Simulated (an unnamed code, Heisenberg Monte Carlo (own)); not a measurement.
## FeO: the spin model worked by hand

Given the computed couplings of FeO, work out by hand what they imply, and check the program's own numbers.

Program: the unnamed code. Level of theory: PBEsol with U = 4.5 eV on Fe d; plane-wave spin-polarised DFT, collinear, default PAW files, exchange couplings from one run's states. Results are calculated unless marked as measured.

In doubt: warnings of the run leave room for a lower electronic state (unnamed code), so energies may not be the lowest and differences between runs may mislead.

### Step 1. The starting structure

Symmetry: I4/mmm, No. 139, tetragonal system. The conventional cell has a = 3.204 Å, b = 3.204 Å, c = 4.167 Å, α = 90.00°, β = 90.00°, γ = 90.00°. Nearest to Fe lie 6 O at 2.08 to 2.27 Å. Nearest to O lie 6 Fe at 2.08 to 2.27 Å. Farther neighbours and most contacts between anions are not listed.

### Step 2. Given

Input file input.yaml:

```yaml
crystal:
  lattice:
    - [2.6281662533, -1.6021035014, 0.0]
    - [2.6281662533, 1.6021035014, 0.0]
    - [-1.3498295265, 0.0, 5.080058609]
  atoms:
    - { symbol: Fe, position: [0.5, 0.5, 0.5], spin: 3.4 }
    - { symbol: Fe, position: [0.0, 0.0, 0.0], spin: -3.4 }
    - { symbol: O, position: [0.75, 0.75, 0.25] }
    - { symbol: O, position: [0.25, 0.25, 0.75] }
magnetization:
  spin_polarized: true
kpoints:
  mp_grid: { grid: [8, 8, 6] }
  band_path:
    path:
      - [0.0, 0.0, 0.0]
      - [-0.3494589233, 0.3494589233, 0.0]
      - [-0.6505410767, -0.3494589233, 0.0]
      - [-0.5, -0.5, 0.0]
      - [0.0, 0.0, 0.0]
      - [-0.5, -0.5, 0.5]
      - [-0.6760821879, -0.3239178121, 0.5]
    npoints: 11
hamiltonian:
  xc: pbesol
  hubbard:
    sites: [{ species: Fe, l: d, u_eff: 4.5, starting_ns: occupation_matrices }]
scf:
  occupations: { method: fermi_dirac, width: 0.1 }
  lower_state_search: "off"
output:
  write_bands: true
  eigenstates:
    nscf_kmesh: { grid: [8, 8, 6] }
    top_band: c33
    exchange_couplings: { magnetic: [{ species: Fe }] }
checkpoint:
  read: ground.run
```

Started as:

```
dft run input.yaml --threads 2 --pin off --max-ram 5120MiB --backend cpu --events-out ev --progress --plain --runs-dir out
```

Numbers of over 12 decimals in the logs are rounded to 6 here.

Log:

```text
[...]
k-point 1 ↑: bands = [... 18 lower, 9.9016, 10.6822, 10.8652, 11.2955, 13.8735, 15.2864, 15.3679, 16.0715, ... 5 higher]
  k-point 2 ↑: bands = [... 18 lower, 9.5872, 11.0318, 11.1656, 11.2883, 14.7632, 15.2477, 15.3449, 15.9325, ... 5 higher]
  k-point 113 ↓: bands = [... 18 lower, 8.9579, 10.5985, 10.6221, 10.8375, 15.7203, 16.0577, 16.0871, 16.9279, ... 5 higher]
Occupation matrices written to <dir>
[key lines of the parts left out:]
SCF converged after 15 iterations
Magnetization: -0.0000 μB (22.0000 up, 22.0000 down)
Free energy (F): -10015.077464 eV
Fermi energy:    12.742877 eV
```

Run time: 8.1 min. Hardware: 2 threads of Arm Neoverse V2, shared host; peak memory 1.1 GiB; 16 min of CPU time.

This run about the antiferromagnetic state, at constrained moments, gave the couplings below. The convention is E = −Σ J_ij e_i·e_j over ordered pairs of unit vectors, so every pair counts twice and J > 0 favours parallel moments. The Fe atoms that carry the moments see the same couplings, so one of them stands for all; s is +1 for neighbours whose moment is parallel in this state and −1 for opposed ones.

| distance (Å) | neighbours z | s | J (meV) |
| --- | --- | --- | --- |
| 3.08 | 4 | +1 | -1.68 |
| 3.08 | 4 | -1 | -1.86 |
| 3.20 | 2 | -1 | -0.145 |
| 3.20 | 2 | +1 | 0.0674 |
| 4.17 | 2 | -1 | -4.74 |
| 4.53 | 4 | -1 | -3.74 |
| 5.26 | 4 | +1 | -0.0164 |
| 5.26 | 4 | -1 | -0.0243 |
| 5.48 | 8 | -1 | -0.0089 |
| 5.48 | 8 | +1 | -0.00545 |
| 6.16 | 4 | +1 | -0.0927 |
| 6.16 | 4 | +1 | -0.0849 |

Shells beyond 6.16 Å are left out: from this cut on the running sum stays, over the next shells, within 2.5 % of the sum out to 10.0 Å, so closeness to the program's value is partly built in; the exercise shows the formula.

### Step 3. Mean-field temperature

Replace the neighbours of one spin by their thermal mean, ⟨e_j⟩ = s_j m ẑ. Since each pair enters the energy twice, the spin feels E = −h e_z with h = 2 J₀ m and J₀ = Σ z s J. A classical unit vector in this field has m = L(h/k_BT), and the Langevin function starts as L(x) ≈ x/3. A solution with m ≠ 0 first appears where 2 J₀/(3 k_BT) = 1.

| distance (Å) | z × s × J | term (meV) | running J₀ (meV) | 2 J₀/3k_B (K) |
| --- | --- | --- | --- | --- |
| 3.08 | 4 × (+1) × (-1.68) | -6.72 | -6.72 | -52.0 |
| 3.08 | 4 × (-1) × (-1.86) | 7.44 | 0.720 | 5.57 |
| 3.20 | 2 × (-1) × (-0.145) | 0.29 | 1.01 | 7.81 |
| 3.20 | 2 × (+1) × (0.0674) | 0.135 | 1.14 | 8.86 |
| 4.17 | 2 × (-1) × (-4.74) | 9.48 | 10.6 | 82.2 |
| 4.53 | 4 × (-1) × (-3.74) | 15.0 | 25.6 | 198 |
| 5.26 | 4 × (+1) × (-0.0164) | -0.0656 | 25.5 | 197 |
| 5.26 | 4 × (-1) × (-0.0243) | 0.0972 | 25.6 | 198 |
| 5.48 | 8 × (-1) × (-0.0089) | 0.0712 | 25.7 | 199 |
| 5.48 | 8 × (+1) × (-0.00545) | -0.0436 | 25.6 | 198 |
| 6.16 | 4 × (+1) × (-0.0927) | -0.371 | 25.3 | 196 |
| 6.16 | 4 × (+1) × (-0.0849) | -0.340 | 24.9 | 193 |

With k_B = 0.08617 meV/K: T = 2 × 24.93 / (3 × 0.08617) = 193 K. The program, summing all shells, gives 192 K.

### Step 4. A check against total energies

The energy of a collinear order is −Σ z s J a spin, with the signs s of that order. Summed by program over every pair out to 10.0 Å, against the free energies of self-consistent runs at a smearing of 0.1 eV (meV a magnetic atom, above «antiferro +−»; q in fractions of the reciprocal vectors of the smallest cell):

| typed order | from the couplings | self-consistent | largest moment (μB) |
| --- | --- | --- | --- |
| antiferro q=(1/2,1/2,1/2) +−+− | 18.6 | 19.3 | 3.39 |
| ferro ++ | 66.0 | 65.5 | 3.42 |

### Step 5. Results

| Property | Result |
| --- | --- |
| J₀ from the table | 24.9 meV |
| mean-field temperature by hand | 193 K |
| mean-field temperature of the program | 192 K |

What this shows: The table gives J₀ = 24.9 meV and a mean-field temperature of 193 K, 0.62 % from the program's value. Summed by distance, the neighbours at 4.53 Å support the order most, with 15.0 meV. The negative terms, 5 of 12, work against the order and lower J₀ by 7.54 meV together. The couplings miss the energies of the other orders by up to 3 %; leaving out the last 1 Å of pairs moves the sums by up to 0.291 meV. Fluctuations lower the estimate: 138 K by Tyablikov, 132 K by Monte Carlo (own code), smoothed heat-capacity peak and 145 K by its susceptibility peak, against 192 K in mean field.

Caveats: This exercise is set only for crystals whose listed pairs give the program's mean-field value within 4 %, so that agreement is no test of the method. Temperatures are for classical spins of fixed length. The cell is a computed entry of a database, at its computed volume; whether it is the phase that this substance takes at low temperature was not checked, so the results belong to this structure alone. The program's own search for lower states was off in the run that this rests on.

[Logs and program files are shortened in this print: banners, set-up blocks, solver, clock and traceback lines can be left out without a mark of their own.]

[Logs are printed without paths, hosts, clocks, repeated set-up lines and the standing remarks that a program may print on its own settings, such as how far it seeks lower states.]

[Hosts, paths, dates, database ids (printed as entryN), source tags and the programs' standing remarks are cut or masked in the printed files.]

[Where a cell is said to come from a database of computed structures, the database is the Materials Project.]
